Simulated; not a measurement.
# SrZrS3 (Pnma): spin-orbit coupling beyond the local functionals

How far does spin-orbit coupling move the gap of SrZrS3 (Pnma)?

Method: density functionals with and without spin-orbit coupling, plane waves, PAW.

### Step 1. Set-up

It takes space group Pnma (No. 62, orthorhombic). The conventional cell has a = 8.504 Å, b = 3.820 Å, c = 13.917 Å, α = 90.00°, β = 90.00°, γ = 90.00°. Nearest to Sr lie 9 S at 3.03 to 3.75 Å. Nearest to Zr lie 6 S at 2.45 to 2.62 Å. S has 2 Zr at 2.56 Å and 3 Sr at 3.11 to 3.35 Å nearest. S has 1 Zr at 2.45 Å and 4 Sr at 3.03 to 3.08 Å nearest. Nearest to S lie 3 Zr at 2.58 to 2.62 Å and 2 Sr at 3.05 to 3.75 Å. Farther neighbours and most contacts between anions are not listed.

Geometry: measured lattice cell, ions relaxed with LDA; the structure entry is the Materials Project's. The runs that relaxed it are not among those shown. The default PAW set here is soft_2. Its files were made with PBE.

### Step 2. HSE06, 2×4×2 mesh

This step: DFT, HSE06, plane waves, PAW.

The input, input.yaml:

```yaml
crystal:
  lattice:
    - [8.504, 0.0, 0.0]
    - [0.0, 3.82, 0.0]
    - [0.0, 0.0, 13.917]
  atoms:
    - { symbol: Sr, position: [0.0639569214, 0.25, 0.1809669381] }
    - { symbol: Sr, position: [0.9360430786, 0.75, 0.8190330619] }
    - { symbol: Sr, position: [0.5639569214, 0.25, 0.3190330619] }
    - { symbol: Sr, position: [0.4360430786, 0.75, 0.6809669381] }
    - { symbol: Zr, position: [0.6733195084, 0.75, 0.0554089722] }
    - { symbol: Zr, position: [0.1733195084, 0.75, 0.4445910278] }
    - { symbol: Zr, position: [0.8266804916, 0.25, 0.5554089722] }
    - { symbol: Zr, position: [0.3266804916, 0.25, 0.9445910278] }
    - { symbol: S, position: [0.6626735706, 0.75, 0.4842720894] }
    - { symbol: S, position: [0.2073511067, 0.25, 0.7845789573] }
    - { symbol: S, position: [0.4866046343, 0.25, 0.1053468156] }
    - { symbol: S, position: [0.9866046343, 0.25, 0.3946531844] }
    - { symbol: S, position: [0.3373264294, 0.25, 0.5157279106] }
    - { symbol: S, position: [0.0133953657, 0.75, 0.6053468156] }
    - { symbol: S, position: [0.1626735706, 0.75, 0.0157279106] }
    - { symbol: S, position: [0.7073511067, 0.25, 0.7154210427] }
    - { symbol: S, position: [0.2926488933, 0.75, 0.2845789573] }
    - { symbol: S, position: [0.7926488933, 0.75, 0.2154210427] }
    - { symbol: S, position: [0.8373264294, 0.25, 0.9842720894] }
    - { symbol: S, position: [0.5133953657, 0.75, 0.8946531844] }
kpoints:
  mp_grid: { grid: [2, 4, 2] }
  band_path:
    path:
      - [0.0, 0.0, 0.0]
      - [0.5, 0.0, 0.0]
      - [0.5, 0.5, 0.0]
      - [0.0, 0.5, 0.0]
      - [0.0, 0.0, 0.5]
      - [0.5, 0.0, 0.5]
      - [0.5, 0.5, 0.5]
      - [0.0, 0.5, 0.5]
    npoints: 1
hamiltonian:
  xc: hse06
scf:
  occupations: { method: fixed }
  n_extra_bands: 10
output:
  eigenvalues: true
```

Launch:

```console
dft run input.yaml --threads 3 --pin off --max-ram 92160MiB --backend cuda --events-out ev --progress --plain --runs-dir out --devices 1 --max-vram 13GiB
```

Numbers of over 12 decimals in the logs are rounded to 6 here.

Log:

```text
scf.n_extra_bands = 10 over 80 filled bands (N_el = 160.0): the run solves 90 bands
GPUs: using 1 of 1 available (devices: 1).
Engine: dft, x86_64-unknown-linux-gnu
Pseudopotentials: kind: paw
Pseudopotential: Sr, paw, valence charge 10, recommended cutoff 420 eV (normal), Sr.paw
Pseudopotential: Zr, paw, valence charge 12, recommended cutoff 420 eV (normal), Zr.paw
Pseudopotential: S, paw, valence charge 6, recommended cutoff 420 eV (normal), S.paw
Functional definition: HSE06
  parameter a = 0.25
  parameter omega = 0.11/bohr
  exchange = pbe_x - a*pbe_x_sr(omega) + a*exact_x_sr(omega)
  correlation = pbe_c
davidson cushion auto → on  (no smearing: the cushion is to keep the highest requested band from converging to the state above it; pin scf.eigensolver.cushion to override)
device memory: the entry about to start is reckoned to put 5.1 GiB on a device that reports 30.7 GiB free (of which the cap on the GPU budget leaves the run 13.0 GiB)
GPU FFT provider: cuFFT
GPU libraries: cuBLAS 13.8.2, cuFFT 12.4.0, cuSOLVER 12.3.4
Crystal: 20 atoms, lattice volume = 452.098 Å³
Basis set: ecut = 420 eV, 8843 PW (Γ)
Bands: 90, of which v1, the nominal top of the filled ones, is band 80 counted from 1 (79 counted from 0)
Symmetry: 8 space group operations
Space group: Pnma (ITA 62), of the structure as read, at distance tolerance 7.7e-5 Å
k-points: 12 of 16
Non-local potential: Sr, projectors of the file, l = 0: 3, l = 1: 2, l = 2: 2
Non-local potential: Zr, projectors of the file, l = 0: 3, l = 1: 2, l = 2: 2, l = 3: 2
Non-local potential: S, projectors of the file, l = 0: 2, l = 1: 2, l = 2: 2
PAW form: soft (Blöchl's): semilocal exchange-correlation on the pseudo side does not see the compensation charge
PAW frozen core: Sr, regenerated for the run's functional, and the local potential with it (the file was generated under x = pbe(κ = 0.804, μ = 0.219515), c = pbe(β = 0.066725))
PAW frozen core: Zr, regenerated for the run's functional, and the local potential with it (the file was generated under x = pbe(κ = 0.804, μ = 0.219515), c = pbe(β = 0.066725))
PAW frozen core: S, regenerated for the run's functional, and the local potential with it (the file was generated under x = pbe(κ = 0.804, μ = 0.219515), c = pbe(β = 0.066725))
PAW one-centre angular grid: Sr, 110 points (default); XC on 64 Gauss nodes
PAW one-centre angular grid: Zr, 590 points (default); XC on 64 Gauss nodes
PAW one-centre angular grid: S, 110 points (default); XC on 64 Gauss nodes
Initial density: superposition of atomic densities (neutral atoms: chi_scale 0, normalization atom), corrected by the library's trained network
Initial wavefunctions: pseudopotential atomic-orbital guess
GPU buffer pool allocated for 155520 grid points (all kernels)
[...]
Frozen-core exchange: fock
SCF iter   1: F=—  HF=-41801.335335 eV  |F-HF|=—  |Δ(HF+E_count)|=         —  Δρ=3.73e-5  dr2=5.64e-6  ethr=2.50e-7  ⟨swp⟩=3.9  Hψ=2810  notcnv=0
preconditioner: auto → none  [insulator: Δε(μ)=1.300 eV  Ē_g=10.743 eV  n_scr=102 (ndim 8)  ℏωp=19.1 eV  f_vac=0.000]
SCF iter   2: F=—  HF=-41801.335334 eV  |F-HF|=—  |Δ(HF+E_count)|=   8.92e-7  Δρ=1.53e-5  dr2=1.11e-6  ethr=3.16e-9  ⟨swp⟩=4.0  Hψ=3389  notcnv=0
SCF iter   3: F=—  HF=-41801.335340 eV  |F-HF|=—  |Δ(HF+E_count)|=   5.39e-6  Δρ=6.65e-6  dr2=1.83e-7  ethr=3.56e-10  ⟨swp⟩=6.2  Hψ=3424  notcnv=0  defer=30
SCF iter   4: F=-41801.335340 eV  HF=-41801.335340 eV  |F-HF|=1.66e-8  |Δ(HF+E_count)|=   4.99e-8  Δρ=1.36e-6  dr2=8.96e-8  ethr=1.04e-10  ⟨swp⟩=3.2  Hψ=3003  notcnv=0
SCF 3 converged in 4 iterations: F = -41801.335340 eV  dr2 = 8.96e-8
hybrid outer 2: dexx = +7.464e-6 eV, tail = 2.02e-7 eV, Δε = 1.12e-3 eV (about 5.33e-5 eV left of the loop's levels)
the search or the solves at the SCF's close seem to have found levels that the self-consistency loop had missed (the run counts 2). By its estimate they hold under 1e-12 electrons; where the run keeps them, the occupations were computed again with them
device memory: the entry about to start is reckoned to put 1.9 GiB on a device that reports 43.2 GiB free (of which the cap on the GPU budget leaves the run 13.0 GiB)
NSCF: frozen V_eff on 8 k-points
hybrid SCF converged: 2 outer / 11 inner (+6 warm-up), last move |dexx| = 7.46e-6 eV, tail = 2.02e-7 eV
Stability not checked: this state was not tested for a lower state beside it, because the functional holds exact exchange (a hybrid, or Hartree-Fock), whose exchange loop this test does not read (fock_operator; see scf.lower_state_search)
Free energy (F): -41801.335341 eV
Frozen-core exchange: fock
Harris-Foulkes:  -41801.335341 eV  (|F-HF|=1.66e-8)
Internal energy: -41801.335341 eV  (E = F + TS)
E sigma→0 (E₀):  -41801.335341 eV
Fermi energy:    7.642126 eV
--- Per-component energies (eV) ---
  E_band       = -1130.305892
  E_kinetic    = 3601.053552
  E_local      = -7255.825145  (includes V_loc(G=0)·N_el)
  E_nonlocal   = 1449.052352
  E_hartree    = 2163.805574
  E_xc         = -2019.238520
  E_vxc        = -1982.018979  (∫ρ·V_xc dr)
  E_exx        = -356.746100  (= α·E_x^exact, valence–valence)
  E_paw        = -29962.451970  (= ΣΔE_a)
  E_vpaw       = -556.690890  (= ΣTr[D̂ρ^β])
  E_aug_tail   = 0.000107  (compensation charges beyond the density's cutoff)
  E_ewald      = -9416.800550
  E_core_change = -4.184639  (= ΣΔE_core)
  E_smearing   = -0.000000  (= −TS)
  E_closure    = -0.000000  (closes the sum)
  Σ components = -41801.335341   (vs F -41801.335341, Δ=-7.28e-12)
--- Band table (eV; the first three rows and the last of 12) ---
  k-point 0: bands = [... 76 lower, 7.1334, 7.1519, 7.4165, 7.6421, 8.9420, 9.2522, 9.9711, 10.0194, ... 6 higher]
  k-point 1: bands = [... 76 lower, 6.9835, 6.9835, 7.5245, 7.5245, 9.0813, 9.0813, 10.0115, 10.0115, ... 6 higher]
  k-point 2: bands = [... 76 lower, 6.4034, 6.5657, 6.6910, 6.8766, 10.0513, 10.0734, 10.4515, 10.4774, ... 6 higher]
  k-point 11: bands = [... 76 lower, 6.3556, 6.3556, 6.3556, 6.3556, 10.1371, 10.1371, 10.1371, 10.1371, ... 6 higher]
```

The job ended after 99 s (1 × NVIDIA H100 80GB HBM3 (shared by 6 runs) with 3 threads of AMD EPYC 7R13 (Zen 3), shared host; peak memory 2.1 GiB).

This step gave:

| Property | Result |
| --- | --- |
| gap | 1.300 eV |
| valence top at | Γ |
| conduction bottom at | Γ |
| least direct gap | 1.300 eV |
| exact-exchange fraction | 0.25 |

The gap is direct, at Γ.

### Step 3. HSE06+SOC, 2×4×2 mesh

Spin-orbit coupling can split or shift the edges; a non-collinear run measures by how much.

This step: DFT, HSE06 with spin-orbit coupling, plane waves, PAW.

input.yaml, as its differences from that of step 2:

```diff
@@ -42,4 +42,7 @@
 scf:
-  occupations: { method: fixed }
-  n_extra_bands: 10
+  occupations: { method: fermi_dirac, width: 0.02 }
+  n_extra_bands: 20
+magnetization:
+  noncollinear: true
+  spin_orbit: true
 output:
```

Log:

```text
[...]
GPUs: using 1 of 1 available (devices: 1).
[...]
non-collinear run that drives no moment, with spin-orbit: no starting moment large enough to seed its density (crystal.atoms[].spin), no starting occupations that ask for one, no magnetisation constraint and no magnetic field, so the semilocal B_xc is pinned to zero
[...]
GPU FFT provider: cuFFT
GPU libraries: cuBLAS 13.8.2, cuFFT 12.4.0, cuSOLVER 12.3.4
Crystal: 20 atoms, lattice volume = 452.098 Å³
Basis set: ecut = 420 eV, 8843 PW (Γ)
Bands: 180, of which v1, the nominal top of the filled ones, is band 160 counted from 1 (159 counted from 0)
Symmetry: 8 space group operations + 8 with time reversal
[...]
k-points: 12 of 16
Projection manifold: j_resolved (fully-relativistic pseudo-atomic orbitals)
[...]
GPU buffer pool allocated for 155520 grid points (all kernels)
[...]
SCF iter   1: F=—  HF=-41780.297140 eV  |F-HF|=—  |Δ(HF+E_count)|=         —  Δρ=3.16e-2  dr2=5.89e0  dr2_m=0.00e0 (ungated)  ethr=1.00e-1  |M|=0.00e0 ∫|m|=0.00e0 μB  |m|>n=0.0e0 m-floor=0.0e0 τ_xc=0.0e0  β_m=0.30  ⟨swp⟩=4.1  Hψ=7792  notcnv=0
[...]
SCF iter   9: F=-41779.066532 eV  HF=-41779.066533 eV  |F-HF|=9.97e-7  |Δ(HF+E_count)|=   2.09e-5  Δρ=2.89e-5  dr2=3.90e-6  dr2_m=0.00e0 (ungated)  ethr=2.76e-8  |M|=0.00e0 ∫|m|=0.00e0 μB  |m|>n=0.0e0 m-floor=0.0e0 τ_xc=0.0e0  ⟨swp⟩=4.0  Hψ=5618  notcnv=0
SCF 1 stopped early in 9 iterations: F = -41779.066532 eV  dr2 = 3.90e-6
[...]
GPU FFT provider: cuFFT
GPU libraries: cuBLAS 13.8.2, cuFFT 12.4.0, cuSOLVER 12.3.4
Projection manifold: j_resolved (fully-relativistic pseudo-atomic orbitals)
[...]
GPU buffer pool allocated for 155520 grid points (all kernels)
[...]
Frozen-core exchange: fock
SCF iter   1: F=—  HF=-41793.627322 eV  |F-HF|=—  |Δ(HF+E_count)|=         —  Δρ=6.77e-3  dr2=5.91e-1  dr2_m=0.00e0 (ungated)  ethr=2.43e-8  |M|=0.00e0 ∫|m|=0.00e0 μB  |m|>n=0.0e0 m-floor=0.0e0 τ_xc=0.0e0  β_m=0.30  ⟨swp⟩=12.0  Hψ=15211  notcnv=0
[...]
SCF iter   7: F=-41793.532074 eV  HF=-41793.532085 eV  |F-HF|=1.11e-5  |Δ(HF+E_count)|=   2.02e-4  Δρ=5.34e-5  dr2=3.41e-5  dr2_m=0.00e0 (ungated)  ethr=2.43e-8  |M|=0.00e0 ∫|m|=0.00e0 μB  |m|>n=0.0e0 m-floor=0.0e0 τ_xc=0.0e0  ⟨swp⟩=4.5  Hψ=6708  notcnv=0
SCF 2 stopped early in 7 iterations: F = -41793.532074 eV  dr2 = 3.41e-5
[...]
hybrid outer 1: dexx = +7.990e-2 eV, tail = 1.14e-4 eV
GPU FFT provider: cuFFT
GPU libraries: cuBLAS 13.8.2, cuFFT 12.4.0, cuSOLVER 12.3.4
Projection manifold: j_resolved (fully-relativistic pseudo-atomic orbitals)
GPU buffer pool allocated for 155520 grid points (all kernels)
[...]
Frozen-core exchange: fock
SCF iter   1: F=—  HF=-41793.531804 eV  |F-HF|=—  |Δ(HF+E_count)|=         —  Δρ=5.42e-5  dr2=2.15e-5  dr2_m=0.00e0 (ungated)  ethr=3.56e-7  |M|=0.00e0 ∫|m|=0.00e0 μB  |m|>n=0.0e0 m-floor=0.0e0 τ_xc=0.0e0  β_m=0.30  ⟨swp⟩=5.8  Hψ=5336  notcnv=0
[...]
SCF iter   5: F=-41793.531807 eV  HF=-41793.531807 eV  |F-HF|=2.25e-8  |Δ(HF+E_count)|=   5.47e-7  Δρ=3.08e-6  dr2=4.64e-8  dr2_m=0.00e0 (ungated)  ethr=3.28e-11  |M|=0.00e0 ∫|m|=0.00e0 μB  |m|>n=0.0e0 m-floor=0.0e0 τ_xc=0.0e0  ⟨swp⟩=6.4  Hψ=7256  notcnv=0  defer=4
SCF 3 converged in 5 iterations: F = -41793.531807 eV  dr2 = 4.64e-8
[...]
NSCF: frozen V_eff on 8 k-points
[...]
Magnetization: |M| = 0.0000 μB,  M = (+0.0000, +0.0000, +0.0000) μB
Absolute magnetization: 0.0000 μB (∫|m|)
  site 0: m = (+0.0000, +0.0000, +0.0000) μB, |m| = 0.0000 μB  (R = 1.25 Å)
  site 1: m = (+0.0000, +0.0000, +0.0000) μB, |m| = 0.0000 μB  (R = 1.25 Å)
  site 2: m = (+0.0000, +0.0000, +0.0000) μB, |m| = 0.0000 μB  (R = 1.25 Å)
  site 3: m = (+0.0000, +0.0000, +0.0000) μB, |m| = 0.0000 μB  (R = 1.25 Å)
  site 4: m = (+0.0000, +0.0000, +0.0000) μB, |m| = 0.0000 μB  (R = 1.01 Å)
  site 5: m = (+0.0000, +0.0000, +0.0000) μB, |m| = 0.0000 μB  (R = 1.01 Å)
  site 6: m = (+0.0000, +0.0000, +0.0000) μB, |m| = 0.0000 μB  (R = 1.01 Å)
  site 7: m = (+0.0000, +0.0000, +0.0000) μB, |m| = 0.0000 μB  (R = 1.01 Å)
[...]
site 16: m = (+0.0000, +0.0000, +0.0000) μB, |m| = 0.0000 μB  (R = 1.01 Å)
  site 17: m = (+0.0000, +0.0000, +0.0000) μB, |m| = 0.0000 μB  (R = 1.01 Å)
  site 18: m = (+0.0000, +0.0000, +0.0000) μB, |m| = 0.0000 μB  (R = 1.06 Å)
  site 19: m = (+0.0000, +0.0000, +0.0000) μB, |m| = 0.0000 μB  (R = 1.06 Å)
Free energy (F): -41793.531808 eV
Frozen-core exchange: fock
[...]
Internal energy: -41793.531808 eV  (E = F + TS)
E sigma→0 (E₀):  -41793.531808 eV
Fermi energy:    8.295253 eV
[...]
--- Band table (eV; the first three rows and the last of 12) ---
  k-point 0: bands = [... 156 lower, 7.4197, 7.4197, 7.6474, 7.6474, 8.9430, 8.9430, 9.2534, 9.2534, ... 16 higher]
  k-point 1: bands = [... 156 lower, 7.5283, 7.5283, 7.5283, 7.5283, 9.0824, 9.0824, 9.0824, 9.0824, ... 16 higher]
  k-point 2: bands = [... 156 lower, 6.6956, 6.6956, 6.8787, 6.8787, 10.0518, 10.0518, 10.0742, 10.0742, ... 16 higher]
  k-point 11: bands = [... 156 lower, 6.3616, 6.3616, 6.3616, 6.3616, 10.1328, 10.1328, 10.1328, 10.1328, ... 16 higher]
```

Run time: 7.3 min. Hardware: 1 × NVIDIA H100 80GB HBM3 (shared by 6 runs) with 3 threads; peak memory 5.5 GiB.

Numbers from this step:

```yaml
gap: 1.296 eV
valence_top_at: Γ
conduction_bottom_at: Γ
least_direct_gap: 1.296 eV
exact_exchange_fraction: 0.25
```

The gap is that of HSE06.

### Step 4. Together

Times are wall times on 1 × NVIDIA H100 80GB HBM3 (shared by 6 runs) with 3 threads of AMD EPYC 7R13 (Zen 3), shared host, good to a factor of about two.

```tsv
level	gap (eV)	with coupling (eV)	change (eV)	time	with coupling
HSE06	1.30	1.30	−0.004	99 s	7.3 min
```

### Step 5. Outcome

```json
{"HSE06": "1.30 eV", "HSE06+SOC": "1.30 eV"}
```

What this shows: Spin-orbit coupling changes the gap by −0.004 eV and the least direct gap by −0.004 eV.

[Paths, hosts, dates, memory and timing lines, banners, echoed tables and standing remarks are left out of the program output.]

[Logs are printed without paths, hosts, clocks, repeated set-up lines and the standing remarks that a program may print on its own settings, such as how far it seeks lower states.]

[Runs of the session that timed out or met a known fault of the program may be left out.]

[Cells called generated may have been cut or substituted from an entry of the Crystallography Open Database or the Materials Project.]

[Hosts, paths, dates, database ids (printed as entryN), source tags and the programs' standing remarks are cut or masked in the printed files.]
